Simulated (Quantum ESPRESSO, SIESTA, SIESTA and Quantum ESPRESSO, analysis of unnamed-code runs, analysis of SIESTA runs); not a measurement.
**V_F in MgF2 (P4_2/mnm): how far do the levels depend on the basis, the mesh and the program? (SIESTA and Quantum ESPRESSO)**

Question: at which Fermi levels does V_F in MgF2 (P4_2/mnm) change its charge, and how much of the answer depends on the basis, the mesh and the program? The model is a cell of 72 host atoms with 1 F taken out.

Method: SIESTA numerical-orbital DFT, PBEsol, DZP basis, PseudoDojo 0.4.1 potentials converted to PSML; charged supercells in a uniform background, point-charge correction with alignment at far sites, in SIESTA and Quantum ESPRESSO.

This is a report of a sequence of runs, with most program output left out.

### 1. The structure

The cell holds 71 atoms: 24 Mg and 47 F. Its edges and angles: a = 9.237 Å, b = 9.237 Å, c = 9.294 Å, α = 90.0°, β = 90.0°, γ = 90.0°. It derives from MgF2 (space group P4_2/mnm). Nearest the centre at fractional (0.402, 0.598, 0.500): Mg25 at 1.99 Å, Mg67 at 2.01 Å, Mg61 at 2.01 Å, F47 at 2.56 Å, F34 at 2.83 Å, F32 at 2.83 Å, F15 at 2.83 Å, F28 at 2.83 Å.

Structure file:

```
CELL_PARAMETERS angstrom
9.23684 0.00000 0.00000
0.00000 9.23684 0.00000
0.00000 0.00000 9.29446
ATOMIC_POSITIONS crystal
Mg 0.25000 0.25000 0.16667
Mg 0.00000 0.00000 0.00000
F 0.34793 0.34793 0.00000
F 0.40207 0.09793 0.16667
F 0.15207 0.15207 0.00000
F 0.09793 0.40207 0.16667
Mg 0.25000 0.25000 0.50000
Mg 0.00000 0.00000 0.33333
F 0.34793 0.34793 0.33333
F 0.40207 0.09793 0.50000
F 0.15207 0.15207 0.33333
F 0.09793 0.40207 0.50000
Mg 0.25000 0.25000 0.83333
Mg 0.00000 0.00000 0.66667
F 0.34793 0.34793 0.66667
F 0.40207 0.09793 0.83333
F 0.15207 0.15207 0.66667
F 0.09793 0.40207 0.83333
Mg 0.25000 0.75000 0.16667
Mg 0.00000 0.50000 0.00000
F 0.34793 0.84793 0.00000
F 0.40207 0.59793 0.16667
F 0.15207 0.65207 0.00000
F 0.09793 0.90207 0.16667
Mg 0.25000 0.75000 0.50000
Mg 0.00000 0.50000 0.33333
F 0.34793 0.84793 0.33333
F 0.15207 0.65207 0.33333
F 0.09793 0.90207 0.50000
Mg 0.25000 0.75000 0.83333
Mg 0.00000 0.50000 0.66667
F 0.34793 0.84793 0.66667
F 0.40207 0.59793 0.83333
F 0.15207 0.65207 0.66667
F 0.09793 0.90207 0.83333
Mg 0.75000 0.25000 0.16667
Mg 0.50000 0.00000 0.00000
F 0.84793 0.34793 0.00000
F 0.90207 0.09793 0.16667
F 0.65207 0.15207 0.00000
F 0.59793 0.40207 0.16667
Mg 0.75000 0.25000 0.50000
Mg 0.50000 0.00000 0.33333
F 0.84793 0.34793 0.33333
F 0.90207 0.09793 0.50000
F 0.65207 0.15207 0.33333
F 0.59793 0.40207 0.50000
Mg 0.75000 0.25000 0.83333
Mg 0.50000 0.00000 0.66667
F 0.84793 0.34793 0.66667
F 0.90207 0.09793 0.83333
F 0.65207 0.15207 0.66667
F 0.59793 0.40207 0.83333
Mg 0.75000 0.75000 0.16667
Mg 0.50000 0.50000 0.00000
F 0.84793 0.84793 0.00000
F 0.90207 0.59793 0.16667
F 0.65207 0.65207 0.00000
F 0.59793 0.90207 0.16667
Mg 0.75000 0.75000 0.50000
Mg 0.50000 0.50000 0.33333
F 0.84793 0.84793 0.33333
F 0.90207 0.59793 0.50000
F 0.65207 0.65207 0.33333
F 0.59793 0.90207 0.50000
Mg 0.75000 0.75000 0.83333
Mg 0.50000 0.50000 0.66667
F 0.84793 0.84793 0.66667
F 0.90207 0.59793 0.83333
F 0.65207 0.65207 0.66667
F 0.59793 0.90207 0.83333
```

Screening for the image-charge correction: ε∞ = (2.02, 2.02, 2.06), ε0 = (5.67, 5.67, 4.83), from a response run on this crystal (DFPT, PBEsol, Quantum ESPRESSO) at that run's own cell.

The cell's shortest repeat is 9.2 Å.

The primitive cell was relaxed at this level beforehand, to 66.08 Å³.

The defect-free supercell was relaxed beforehand, from displaced atoms: they ended at most 0.02 Å from the sites they started about, so the symmetric structure holds.

### 2. Band edges

Levels are counted from the valence top, which comes from the unit cell, dense mesh; the energy of the host comes from the defect-free supercell at the defects' own k-points, so that the host's part of the sampling error cancels.

host.fdf

```
SystemName                      MgF2
SystemLabel                     host
NumberOfSpecies                 2
NumberOfAtoms                   6
%block ChemicalSpeciesLabel
  1   12 Mg
  2    9 F
%endblock ChemicalSpeciesLabel
LatticeConstant                 1.0 Ang
%block LatticeVectors
     4.618422000     0.000000000     0.000000000
     0.000000000     4.618422000     0.000000000
     0.000000000     0.000000000     3.098152000
%endblock LatticeVectors
AtomicCoordinatesFormat         Fractional
%block AtomicCoordinatesAndAtomicSpecies
     0.500000000     0.500000000     0.500000000  1
     0.000000000     0.000000000     0.000000000  1
     0.695863219     0.695863219     0.000000000  2
     0.804136781     0.195863219     0.500000000  2
     0.304136781     0.304136781     0.000000000  2
     0.195863219     0.804136781     0.500000000  2
%endblock AtomicCoordinatesAndAtomicSpecies
%block kgrid.MonkhorstPack
    8   0   0  0.00
    0   8   0  0.00
    0   0  10  0.00
%endblock kgrid.MonkhorstPack
XC.Functional                   GGA
XC.Authors                      PBEsol
PAO.BasisSize                   DZP
PAO.EnergyShift                 0.005 Ry
Mesh.Cutoff                     300 Ry
OccupationFunction              FD
ElectronicTemperature           0.01 eV
MaxSCFIterations                150
SCF.MustConverge                true
SCF.Mixer.Method                Pulay
SCF.Mixer.Weight                0.2
SCF.Mixer.History               10
SCF.DM.Tolerance                1.0e-4
SCF.H.Tolerance                 1.0e-3 eV
WriteForces                     true
Charge.Mulliken                 end
```

Started as:

```
$ OMP_NUM_THREADS=1 siesta host.fdf > host.out
```

It took 22 s on 1 MPI rank of Arm Neoverse V2, shared host; peak memory 0.21 GiB.

The gap at this level is 6.66 eV.

Test of the sampling: at one point at (¼, ¼, ¼) the host's energy lies under 1 meV an atom below its value on the primitive cell's dense mesh, close enough for the relaxations.

### 3. Relaxing each charge state

Each state starts from the atoms near the defect displaced at random, so that no symmetry of the ideal site is imposed. An odd electron count needs spin polarisation, and the total moment is held fixed to keep the state apart from its neighbours in spin. Basis functions without a nucleus stand at the vacant site, for electrons that may collect there. Charge 0 is shown in full.

defect.fdf

```
SystemName                      Mg24F47
SystemLabel                     defect
NumberOfSpecies                 3
NumberOfAtoms                   72
%block ChemicalSpeciesLabel
  1   12 Mg
  2    9 F
  3   -9 F_ghost
%endblock ChemicalSpeciesLabel
LatticeConstant                 1.0 Ang
%block LatticeVectors
     9.236844000     0.000000000     0.000000000
     0.000000000     9.236844000     0.000000000
     0.000000000     0.000000000     9.294456000
%endblock LatticeVectors
AtomicCoordinatesFormat         Fractional
%block AtomicCoordinatesAndAtomicSpecies
     0.250000000     0.250000000     0.166666667  1
     0.000000000     0.000000000     0.000000000  1
     0.347931610     0.347931610     0.000000000  2
     0.402068390     0.097931610     0.166666667  2
     0.152068390     0.152068390     0.000000000  2
     0.097931610     0.402068390     0.166666667  2
     0.250771562     0.248553793     0.494873017  1
     0.000000000     0.000000000     0.333333333  1
     0.350213880     0.352767265     0.334170354  2
     0.402068390     0.097931610     0.500000000  2
     0.152068390     0.152068390     0.333333333  2
     0.102382400     0.398987713     0.499960439  2
     0.250000000     0.250000000     0.833333333  1
     0.000000000     0.000000000     0.666666667  1
     0.350826492     0.343360541     0.666829013  2
     0.402068390     0.097931610     0.833333333  2
     0.152068390     0.152068390     0.666666667  2
     0.097931610     0.402068390     0.833333333  2
     0.255125691     0.748260539     0.166723430  1
     0.000000000     0.500000000     0.000000000  1
     0.347931610     0.847931610     0.000000000  2
     0.401642439     0.593347807     0.163836684  2
     0.152068390     0.652068390     0.000000000  2
     0.097931610     0.902068390     0.166666667  2
     0.246460804     0.753977690     0.500970557  1
    -0.002284010     0.497401556     0.329195838  1
     0.343324018     0.848089075     0.330514193  2
     0.155123943     0.656401615     0.332249924  2
     0.096708702     0.897213873     0.497953672  2
     0.249809455     0.750175973     0.838706705  1
    -0.002677968     0.499303008     0.671290182  1
     0.346472060     0.852983079     0.665388530  2
     0.398408179     0.598786833     0.837204460  2
     0.157118676     0.650608298     0.667948804  2
     0.097931610     0.902068390     0.833333333  2
     0.750000000     0.250000000     0.166666667  1
     0.500000000     0.000000000     0.000000000  1
     0.847931610     0.347931610     0.000000000  2
     0.902068390     0.097931610     0.166666667  2
     0.652068390     0.152068390     0.000000000  2
     0.603257072     0.402378918     0.165753280  2
     0.750000000     0.250000000     0.500000000  1
     0.498578400     0.000469718     0.338503023  1
     0.847931610     0.347931610     0.333333333  2
     0.902068390     0.097931610     0.500000000  2
     0.652068390     0.152068390     0.333333333  2
     0.597353828     0.401202883     0.494720794  2
     0.750000000     0.250000000     0.833333333  1
     0.504971310    -0.001498890     0.668187250  1
     0.847931610     0.347931610     0.666666667  2
     0.902068390     0.097931610     0.833333333  2
     0.652068390     0.152068390     0.666666667  2
     0.599673736     0.397193170     0.834904332  2
     0.750000000     0.750000000     0.166666667  1
     0.500000000     0.500000000     0.000000000  1
     0.847931610     0.847931610     0.000000000  2
     0.902068390     0.597931610     0.166666667  2
     0.652068390     0.652068390     0.000000000  2
     0.597931610     0.902068390     0.166666667  2
     0.751182912     0.753662812     0.496217515  1
     0.504753999     0.499472439     0.335851962  1
     0.847931610     0.847931610     0.333333333  2
     0.902068390     0.597931610     0.500000000  2
     0.653461063     0.648431198     0.337069418  2
     0.594444502     0.898194677     0.498547512  2
     0.750000000     0.750000000     0.833333333  1
     0.501894769     0.498796705     0.661771387  1
     0.847931610     0.847931610     0.666666667  2
     0.902068390     0.597931610     0.833333333  2
     0.653472852     0.646856076     0.667065380  2
     0.597931610     0.902068390     0.833333333  2
     0.402068390     0.597931610     0.500000000  3
%endblock AtomicCoordinatesAndAtomicSpecies
%block kgrid.MonkhorstPack
    1   0   0  0.25
    0   1   0  0.25
    0   0   1  0.25
%endblock kgrid.MonkhorstPack
XC.Functional                   GGA
XC.Authors                      PBEsol
PAO.BasisSize                   DZP
PAO.EnergyShift                 0.005 Ry
Mesh.Cutoff                     300 Ry
Spin                            polarized
%block DM.InitSpin
    25   0.200
    34   0.200
    47   0.200
    61   0.200
    67   0.200
%endblock DM.InitSpin
Spin.Fix                        true
Spin.Total                      1.0
OccupationFunction              FD
ElectronicTemperature           0.01 eV
MaxSCFIterations                150
SCF.MustConverge                true
SCF.Mixer.Method                Pulay
SCF.Mixer.Weight                0.1
SCF.Mixer.History               10
SCF.DM.Tolerance                3.0e-4
SCF.H.Tolerance                 3.0e-3 eV
WriteForces                     true
Charge.Mulliken                 end
SaveRho                         true
SaveElectrostaticPotential      true
Charge.Hirshfeld                end
Charge.Voronoi                  end
MD.TypeOfRun                    Broyden
MD.Steps                        90
MD.MaxForceTol                  0.04 eV/Ang
MD.MaxDispl                     0.15 Ang
WriteCoorStep                   true
AtomCoorFormatOut               Fractional
%block Geometry.Constraints
  atom [72]
%endblock Geometry.Constraints
```

Started as:

```
$ OMP_NUM_THREADS=1 siesta defect.fdf > defect.out
```

The job ended after 12 min (1 MPI rank; peak memory 0.89 GiB).

The steps and moves of this run count from the displaced start.

The steps of the relaxation:

| step | energy less that of the first step (eV) | largest force (eV/Å) |
| --- | --- | --- |
| 0 | 0.0000 | 0.9760 |
| 1 | -0.1744 | 0.5625 |
| 2 | -0.3043 | 0.2231 |
| 3 | -0.3251 | 0.1442 |
| 4 | -0.3333 | 0.0919 |
| 5 | -0.3409 | 0.0633 |
| 6 | -0.3441 | 0.0511 |

The atoms that moved most (Å):

| atom | dx | dy | dz | length |
| --- | --- | --- | --- | --- |
| Mg67 | -0.016 | 0.008 | 0.058 | 0.061 |
| Mg25 | 0.039 | -0.043 | -0.007 | 0.059 |
| Mg61 | -0.038 | 0.003 | -0.044 | 0.058 |
| F28 | -0.024 | -0.045 | 0.008 | 0.052 |
| Mg60 | -0.005 | -0.036 | 0.035 | 0.050 |
| Mg43 | 0.014 | -0.007 | -0.047 | 0.050 |
| Mg31 | 0.030 | 0.003 | -0.039 | 0.050 |
| F9 | -0.020 | -0.042 | -0.013 | 0.048 |

The atoms nearest to the centre after the run:

| atom | distance (Å) |
| --- | --- |
| Mg25 | 1.978 |
| Mg67 | 2.020 |
| Mg61 | 2.027 |
| F47 | 2.540 |
| F34 | 2.813 |
| F28 | 2.822 |
| F9 | 2.825 |
| F27 | 2.834 |
| F64 | 2.835 |
| F70 | 2.837 |
| F15 | 2.838 |
| F32 | 2.845 |

Energies on the run's own zero. States near gap, by row:

| spin | k | band | energy (eV) | filled by count |
| --- | --- | --- | --- | --- |
| up | 0 | 281 | -9.322 | 1 |
| up | 0 | 282 | -9.31 | 1 |
| up | 0 | 283 | -9.295 | 1 |
| up | 0 | 284 | -9.106 | 1 |
| up | 0 | 285 | -4.018 | 1 |
| up | 0 | 286 | -1.522 | 0 |
| up | 0 | 287 | -0.6099 | 0 |
| up | 0 | 288 | -0.5932 | 0 |
| up | 0 | 289 | -0.0353 | 0 |
| down | 0 | 280 | -9.37 | 1 |
| down | 0 | 281 | -9.318 | 1 |
| down | 0 | 282 | -9.305 | 1 |
| down | 0 | 283 | -9.291 | 1 |
| down | 0 | 284 | -9.102 | 1 |
| down | 0 | 285 | -2.621 | 0 |
| down | 0 | 286 | -1.341 | 0 |
| down | 0 | 287 | -0.5414 | 0 |
| down | 0 | 288 | -0.5044 | 0 |

The states that were run, at one point at (¼, ¼, ¼), on 1 MPI rank of Arm Neoverse V2, shared host:

| charge | moment (μB) | outcome | structures computed | largest displacement of a host atom from its site (Å) | lowest empty less highest filled level (eV) | time |
| --- | --- | --- | --- | --- | --- | --- |
| 0 | 1 | converged | 7 | 0.03 | 1.40 | 12 min |
| −1 | 0 | converged | 11 | 0.26 | 2.17 | 13 min |
| +1 | 0 | converged | 12 | 0.24 | 6.60 | 13 min |

Against the host's sites the lattice moves most at charge −1 (0.26 Å); the smallest move among the states is 0.03 Å.

### 4. Corrections and levels

A charged cell interacts with its images and the background. The point-charge term, screened by the static dielectric constant, takes that out, and the potential far from the defect is aligned with the host's. Chemical potentials: F (F2 molecule) and Mg (hcp), run alike.

By state, in eV; the first energy still holds the atoms taken out or put in:

| charge | moment (μB) | energy over the host, electrons at the valence top | point-charge term | potential shift at far sites | its spread | correction |
| --- | --- | --- | --- | --- | --- | --- |
| −1 | 0 | 678.197 | 0.410 | 0.072 | 0.066 | 0.338 |
| 0 | 1 | 672.455 | 0.000 | - | - | 0.000 |
| +1 | 0 | 666.895 | 0.410 | -0.018 | 0.090 | 0.391 |

Potentials at atomic sites for charge −1, some of the atoms; distances and the model charge refer to the site on which the defect was built:

| atom | distance from that site (Å) | potential less the host's (eV) | point-charge model (eV) |
| --- | --- | --- | --- |
| Mg25 | 1.721 | 1.132 | 0.802 |
| F70 | 2.892 | 0.114 | 0.166 |
| F65 | 3.370 | -0.013 | 0.081 |
| F53 | 3.988 | 0.421 | -0.068 |
| F59 | 4.563 | -0.128 | -0.122 |
| Mg13 | 4.685 | -0.122 | -0.127 |
| F11 | 4.973 | -0.013 | -0.106 |
| F58 | 5.218 | -0.047 | -0.135 |
| Mg36 | 5.481 | -0.088 | -0.179 |
| F45 | 6.514 | 0.054 | -0.144 |
| F51 | 7.223 | 0.035 | -0.212 |

Over the charge states the far sites scatter by a standard deviation of up to 0.09 eV about the model once its mean shift is taken off, which is the uncertainty of the alignment.

Limit set by the element alone; other compounds of these elements are not counted. Chemical potentials from the elements' reference states: F 0.00 eV, Mg -11.12 eV. Formation energies (F-rich), with the Fermi level at the valence top and at the conduction bottom (gap 6.66 eV):

| charge | at valence top (eV) | at conduction bottom (eV) | correction included (eV) |
| --- | --- | --- | --- |
| +1 | 1.92 | 8.58 | 0.39 |
| 0 | 7.09 | 7.09 | 0.00 |
| −1 | 13.17 | 6.51 | 0.34 |

| Fermi level (eV) | lowest formation energy (eV) |
| --- | --- |
| 0.00 | 1.92 |
| 0.60 | 2.52 |
| 1.21 | 3.13 |
| 1.81 | 3.73 |
| 2.42 | 4.34 |
| 3.02 | 4.94 |
| 3.63 | 5.55 |
| 4.24 | 6.16 |
| 4.84 | 6.76 |
| 5.45 | 7.09 |
| 6.05 | 7.09 |
| 6.66 | 6.51 |

Limit set by the element alone; other compounds of these elements are not counted. Chemical potentials from the elements' reference states: Mg 0.00 eV, F -5.56 eV. Formation energies (Mg-rich), with the Fermi level at the valence top and at the conduction bottom (gap 6.66 eV):

| charge | at valence top (eV) | at conduction bottom (eV) | correction included (eV) |
| --- | --- | --- | --- |
| +1 | -3.64 | 3.02 | 0.39 |
| 0 | 1.53 | 1.53 | 0.00 |
| −1 | 7.61 | 0.95 | 0.34 |

```json
{"Fermi level (eV)": "0.00", "lowest formation energy (eV)": "-3.64"}
{"Fermi level (eV)": "0.60", "lowest formation energy (eV)": "-3.03"}
{"Fermi level (eV)": "1.21", "lowest formation energy (eV)": "-2.43"}
{"Fermi level (eV)": "1.81", "lowest formation energy (eV)": "-1.82"}
{"Fermi level (eV)": "2.42", "lowest formation energy (eV)": "-1.22"}
{"Fermi level (eV)": "3.02", "lowest formation energy (eV)": "-0.61"}
{"Fermi level (eV)": "3.63", "lowest formation energy (eV)": "0.00"}
{"Fermi level (eV)": "4.24", "lowest formation energy (eV)": "0.60"}
{"Fermi level (eV)": "4.84", "lowest formation energy (eV)": "1.21"}
{"Fermi level (eV)": "5.45", "lowest formation energy (eV)": "1.53"}
{"Fermi level (eV)": "6.05", "lowest formation energy (eV)": "1.53"}
{"Fermi level (eV)": "6.66", "lowest formation energy (eV)": "0.95"}
```

So at this level: (+1/0) at 5.17 eV (5.56 without the correction) and (0/−1) at 6.08 eV (5.74 without the correction), in a gap of 6.66 eV.

### 5. SIESTA, PBEsol, DZP, mesh 300 Ry, energy shift 0.02 Ry, with orbitals at the vacancy, k = ¼

The orbitals' energy shift goes from 0.005 to 0.02 Ry on the same structures. A larger shift confines the orbitals more: the run is cheaper, and the tails that carry anions and vacancy electrons are cut.

defect.fdf

```
SystemName                      Mg24F47
SystemLabel                     defect
NumberOfSpecies                 3
NumberOfAtoms                   72
%block ChemicalSpeciesLabel
  1   12 Mg
  2    9 F
  3   -9 F_ghost
%endblock ChemicalSpeciesLabel
LatticeConstant                 1.0 Ang
%block LatticeVectors
     9.236844000     0.000000000     0.000000000
     0.000000000     9.236844000     0.000000000
     0.000000000     0.000000000     9.294456000
%endblock LatticeVectors
AtomicCoordinatesFormat         Fractional
%block AtomicCoordinatesAndAtomicSpecies
     0.250094513     0.249066348     0.166417593  1
    -0.001278142     0.001173020    -0.000143311  1
     0.347847490     0.346126556    -0.000123730  2
[... 6 atom lines left out ...]
     0.403413763     0.098843393     0.499997525  2
[... 5 atom lines left out ...]
     0.403101536     0.097934533     0.835647186  2
[... 9 atom lines left out ...]
    -0.000041789     0.500465094     0.332943316  1
[... 21 atom lines left out ...]
     0.748757801     0.251111202     0.831817914  1
[... 13 atom lines left out ...]
     0.847603684     0.848892977     0.333220793  2
[... 5 atom lines left out ...]
     0.847508305     0.848888322     0.666710564  2
[... 3 atom lines left out ...]
     0.402068390     0.597931610     0.500000000  3
%endblock AtomicCoordinatesAndAtomicSpecies
%block kgrid.MonkhorstPack
    1   0   0  0.25
    0   1   0  0.25
    0   0   1  0.25
%endblock kgrid.MonkhorstPack
XC.Functional                   GGA
XC.Authors                      PBEsol
PAO.BasisSize                   DZP
PAO.EnergyShift                 0.02 Ry
Mesh.Cutoff                     300 Ry
NetCharge                       -1.0
OccupationFunction              FD
ElectronicTemperature           0.01 eV
MaxSCFIterations                150
SCF.MustConverge                true
SCF.Mixer.Method                Pulay
SCF.Mixer.Weight                0.2
SCF.Mixer.History               10
SCF.DM.Tolerance                1.0e-4
SCF.H.Tolerance                 1.0e-3 eV
WriteForces                     true
Charge.Mulliken                 end
SaveRho                         true
SaveElectrostaticPotential      true
Charge.Hirshfeld                end
Charge.Voronoi                  end
```

Run time: 62 s. Hardware: 1 MPI rank; peak memory 0.54 GiB.

On the kept structures the largest force at this level is 0.39 eV/Å, so they are not at rest here, and a relaxation would lower the states by unlike amounts.

The kept cell is not at rest at this level: the host stands at -13 GPa, against 0.0 GPa at the first level, which bears on gap and formation energies.

By state, in eV; the first energy still holds the atoms taken out or put in:

| charge | moment (μB) | energy over the host, electrons at the valence top | point-charge term | potential shift at far sites | its spread | correction |
| --- | --- | --- | --- | --- | --- | --- |
| −1 | 0 | 677.262 | 0.410 | 0.057 | 0.065 | 0.352 |
| 0 | 1 | 671.778 | 0.000 | - | - | 0.000 |
| +1 | 0 | 666.186 | 0.410 | -0.026 | 0.090 | 0.383 |

Against the first level the gap goes from 6.66 to 6.50 eV, and the level that moves most, (0/−1), from 6.08 to 5.84 eV; counted from the conduction bottom it moves by 0.09 eV, so it follows the conduction band more closely, by this count alone (no common zero is set between the two levels of method).

(Part 1 of 2 ends here.)

[Logs are printed without paths, hosts, clocks, repeated set-up lines and the standing remarks that a program may print on its own settings, such as how far it seeks lower states.]

[Hosts, paths, dates, database ids (printed as entryN), source tags and the programs' standing remarks are cut or masked in the printed files.]

[For some hosts the program warned that the k-mesh of the response run may be too coarse for force constants and the static dielectric constant; such warnings are not shown here.]

[Charge tables in the logs are Mulliken or Hirshfeld populations, whose sizes and signs can differ; where basis functions stand at a vacancy, SIESTA counts their charge against the missing atom's valence.]

[In relaxation paths of CP2K, step 0 can be the structure after the first move, since the trajectory file begins there, and the last row can be the final structure solved once more.]

[This study's Quantum ESPRESSO runs used version 7.5.]
